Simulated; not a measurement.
# GdSi2Ni: parallel and opposed starts, part 2 of 2

A self-consistent run ends on one state, which hangs on the start. Several orders of GdSi2Ni are therefore started and their energies compared.

Plane-wave spin-polarised DFT; first run at PBEsol with U = 6 eV on Gd f; each input names its own settings.

So far, largest site moment (μB): step 2 (order 1, typed as ferro ++++) 7.06; step 3 (run 2 (antiferro +−+−)) 7.08; step 4 (order 3, typed as antiferro q=(1/2,1/2,1/2) +−+−+−+−) 7.07.

**5. Run 4 (antiferro q=(0,1/2,1/2) +−+−+−−+)**

Level of this step: PBEsol with U = 6 eV on Gd f; plane-wave spin-polarised DFT, collinear, default PAW files, self-consistent single point.

This order needs a doubled cell of 16 atoms.

This run holds the same structure in another cell (a 16.824 → 8.412 Å, b 4.037 → 16.824 Å, α 77.5 → 25.3°, β 25.3 → 143.1°, γ 76.1 → 152.2°).

Contents of input.yaml:

```yaml
crystal:
  lattice:
    - [2.01828799, -8.16641116, 0.0]
    - [4.03657598, 16.33282232, 0.0]
    - [2.01828799, 8.16641116, 3.97649394]
  atoms:
    - { symbol: Gd, position: [0.89363807, 0.928180965, 0.25], spin: 7.0 }
    - { symbol: Gd, position: [0.89363807, 0.428180965, 0.25], spin: -7.0 }
    - { symbol: Gd, position: [0.10636193, 0.071819035, 0.75], spin: 7.0 }
    - { symbol: Gd, position: [0.10636193, 0.571819035, 0.75], spin: -7.0 }
    - { symbol: Si, position: [0.54064937, 0.104675315, 0.25] }
    - { symbol: Si, position: [0.54064937, 0.604675315, 0.25] }
    - { symbol: Si, position: [0.45935063, 0.895324685, 0.75] }
    - { symbol: Si, position: [0.45935063, 0.395324685, 0.75] }
    - { symbol: Si, position: [0.24980478, 0.25009761, 0.25] }
    - { symbol: Si, position: [0.24980478, 0.75009761, 0.25] }
    - { symbol: Si, position: [0.75019522, 0.74990239, 0.75] }
    - { symbol: Si, position: [0.75019522, 0.24990239, 0.75] }
    - { symbol: Ni, position: [0.67926874, 0.03536563, 0.25], spin: 1.0 }
    - { symbol: Ni, position: [0.67926874, 0.53536563, 0.25], spin: -1.0 }
    - { symbol: Ni, position: [0.32073126, 0.96463437, 0.75], spin: -1.0 }
    - { symbol: Ni, position: [0.32073126, 0.46463437, 0.75], spin: 1.0 }
magnetization:
  spin_polarized: true
kpoints:
  mp_grid: { grid: [9, 6, 8] }
hamiltonian:
  xc: pbesol
  hubbard:
    sites: [{ species: Gd, l: f, u_eff: 6.0 }]
    projectors: ortho-atomic
scf:
  occupations: { method: fermi_dirac, width: 0.1 }
  lower_state_search: "off"
checkpoint:
  write: ground.run
  compress: false
  write_wavefunctions: false
  write_every: 100000
```

Started as:

```bash
dft run input.yaml --threads 4 --pin off --max-ram 8192MiB --backend cpu --events-out ev --progress --plain --runs-dir out
```

Numbers of over 12 decimals in the logs are rounded to 6 here.

The log of the run:

```text
basis.fft_grid_basis auto: the FFT boxes are laid along the combinations [[1, 1, -1], [-1, 0, -1], [-1, 0, 0]] of the cell's own vectors, 5.666, 5.666 and 8.412 Å long. The dense box has 40×40×60 points. Along the cell's own vectors, as sized, it would have 60×120×64, 4.80 times as many. basis.fft_grid_basis: typed keeps the cell's own vectors: state it where this run's energies or levels are differenced outside the engine with another run's, or held beside a run that keeps those vectors.
Engine: dft, aarch64-unknown-linux-gnu
Pseudopotentials: kind: paw
[...]
iter 8 solved again at ethr=4.07e-6 eV; its pass at ethr=6.17e-5 eV (dr2=7.16e-3 eV) is discarded
SCF iter   8: F=—  HF=-65117.560291 eV  |F-HF|=—  |Δ(HF+E_count)|=   1.14e-1  Δρ=2.08e-2 (↑2.08e-2 ↓2.08e-2)  dr2=8.58e-3  dr2_m=1.04e0  M=0.000 μB ∫|m|=29.501 μB  β_m=0.65  ethr=4.07e-6  ⟨swp⟩=4.1  Hψ=113539  notcnv=0  defer=20
eigensolver tolerance schedule calibrated: the retry pair's looser diagonalisation under-reported the residual by θ = 0.17 (0.14/decade); ethr = c·dr2/N_el runs at the constant in force after the calibration composes with the one it found (an armed cap, an earlier calibration), c = 5.1e-2
```

Run time: 6.5 min. Hardware: 4 threads of Arm Neoverse V1, shared host; peak memory 7.5 GiB.

Residual by cycle:

cycle, log10 residual and a bar from the least value:
```
        1        1.7 ##############################
        2        1.3 ###########################
        3        0.7 ######################
        4        0.1 #################
        5       -0.5 #############
        6       -1.0 #########
        7       -0.9 #########
        8       -2.1
```

The run was cut off at its time limit.

After 8 cycles the residual stands at 0.0086.

**6. Order 5, typed as antiferro q=(0,0,1/2) +−+−+−−+**

The density is converged from the given moments; the state reached depends on that start.

This order needs a doubled cell of 16 atoms.

This run holds the same structure in another cell (a 16.824 → 8.412 Å, b 4.037 → 8.412 Å, c 9.305 → 7.953 Å, α 77.5 → 90.0°, β 25.3 → 90.0°, γ 76.1 → 152.2°).

input.yaml, the sections that differ from step 5:

```yaml
crystal:
  lattice:
    - [2.01828799, -8.16641116, 0.0]
    - [2.01828799, 8.16641116, 0.0]
    - [0.0, 0.0, 7.95298788]
  atoms:
    - { symbol: Gd, position: [0.89363807, 0.10636193, 0.125], spin: 7.0 }
    - { symbol: Gd, position: [0.89363807, 0.10636193, 0.625], spin: -7.0 }
    - { symbol: Gd, position: [0.10636193, 0.89363807, 0.375], spin: 7.0 }
    - { symbol: Gd, position: [0.10636193, 0.89363807, 0.875], spin: -7.0 }
    - { symbol: Si, position: [0.54064937, 0.45935063, 0.125] }
    - { symbol: Si, position: [0.54064937, 0.45935063, 0.625] }
    - { symbol: Si, position: [0.45935063, 0.54064937, 0.375] }
    - { symbol: Si, position: [0.45935063, 0.54064937, 0.875] }
    - { symbol: Si, position: [0.24980478, 0.75019522, 0.125] }
    - { symbol: Si, position: [0.24980478, 0.75019522, 0.625] }
    - { symbol: Si, position: [0.75019522, 0.24980478, 0.375] }
    - { symbol: Si, position: [0.75019522, 0.24980478, 0.875] }
    - { symbol: Ni, position: [0.67926874, 0.32073126, 0.125], spin: 1.0 }
    - { symbol: Ni, position: [0.67926874, 0.32073126, 0.625], spin: -1.0 }
    - { symbol: Ni, position: [0.32073126, 0.67926874, 0.375], spin: -1.0 }
    - { symbol: Ni, position: [0.32073126, 0.67926874, 0.875], spin: 1.0 }
kpoints:
  mp_grid: { grid: [10, 10, 4] }
# magnetization, hamiltonian, scf, checkpoint: as in step 5
```

The log of the run:

```text
[...]
Crystal: 16 atoms, lattice volume = 262.165 Å³
Basis set: ecut = 420 eV, 5115 PW (Γ), FFT grids on a1+a2, a2, a3
Bands: 125, of which v1, the nominal top of the filled ones, is band 88 counted from 1 (87 counted from 0)
Symmetry: 2 space group operations
[...]
k-points: 117 of 400 (time reversal used)
[...]
Free energy (F): -65117.693086 eV
[...]
Internal energy: -65117.488824 eV  (E = F + TS)
E sigma→0 (E₀):  -65117.590955 eV
Entropy (-TS):   -0.204262 eV (-12.766 meV/atom)
Fermi energy:    13.711002 eV
[...]
Occupation matrices written to <dir>
[key lines of the parts left out:]
SCF converged after 21 iterations
Magnetization: 0.0000 μB (88.0000 up, 88.0000 down)
```

The job ended after 5.6 min (4 threads; peak memory 5.3 GiB; 22 min of CPU time).

The run ends antiferromagnetic, with moments up to 7.07 μB; some typed moments fell under 0.15 μB, 0.468 meV an atom below the first run in free energy.

**7. Ranking**

Lowest of the starts tried; no proof of the ground state; magnetic atoms are those with over 0.25 μB in the lowest state with moments; «order kept» is no where a typed moment turned over or fell under 0.15 μB. Ranking, by row:

| typed order | final state | order kept | energy over the lowest (meV an atom) | energy (meV a magnetic atom) | largest moment (μB) | net moment (μB a cell) | atoms |
| --- | --- | --- | --- | --- | --- | --- | --- |
| antiferro q=(1/2,1/2,1/2) +-+-+-+- | antiferromagnetic | no | 0 | 0 | 7.07 | 0 | 16 |
| antiferro +-+- | antiferromagnetic | no | 0.091 | 0.365 | 7.075 | 0 | 8 |
| antiferro q=(0,0,1/2) +-+-+--+ | antiferromagnetic | no | 0.653 | 2.613 | 7.07 | 0 | 16 |
| ferro ++++ | ferromagnetic | no | 1.121 | 4.486 | 7.065 | 14.27 | 8 |

**8. Summary of results**

```json
{"lowest state found": "antiferromagnetic (typed antiferro q=(1/2,1/2,1/2) +−+−+−+−)", "largest site moment in that state": "7.07 μB", "net moment a cell in that state": "0 μB", "next state": "antiferromagnetic, 0.365 meV a magnetic atom higher"}
```

Of the runs that finished, the antiferromagnetic state from the start «antiferro q=(1/2,1/2,1/2) +−+−+−+−» lies lowest, with moments up to 7.07 μB, 0.36 meV a magnetic atom below the next, another antiferromagnetic state. The two lowest states lie so close that the mesh, the functional or spin–orbit coupling could swap them. Not in the ranking, since the run did not finish: «antiferro q=(0,1/2,1/2) +−+−+−−+». These are free energies at a smearing of 0.1 eV.

Caveats: The k meshes of the cells are not all equivalent, which blurs small differences. Only free energies at a smearing of 0.1 eV are compared; with states at the Fermi level the differences shift at zero width. Only the starts of this study were tried; further patterns, canted and longer-period orders are not in the ranking. The cell is a computed entry of a database, at its computed volume; whether it is the phase that this substance takes at low temperature was not checked, so the results belong to this structure alone. The program's own search for lower states was off in the run that this rests on. The 4f shell is half filled, so it carries no orbital moment to first order.

[Logs and program files are shortened in this print: banners, set-up blocks, solver, clock and traceback lines can be left out without a mark of their own.]

[Logs are printed without paths, hosts, clocks, repeated set-up lines and the standing remarks that a program may print on its own settings, such as how far it seeks lower states.]

[Hosts, paths, dates, database ids (printed as entryN), source tags and the programs' standing remarks are cut or masked in the printed files.]

[Where a cell is said to come from a database of computed structures, the database is the Materials Project.]
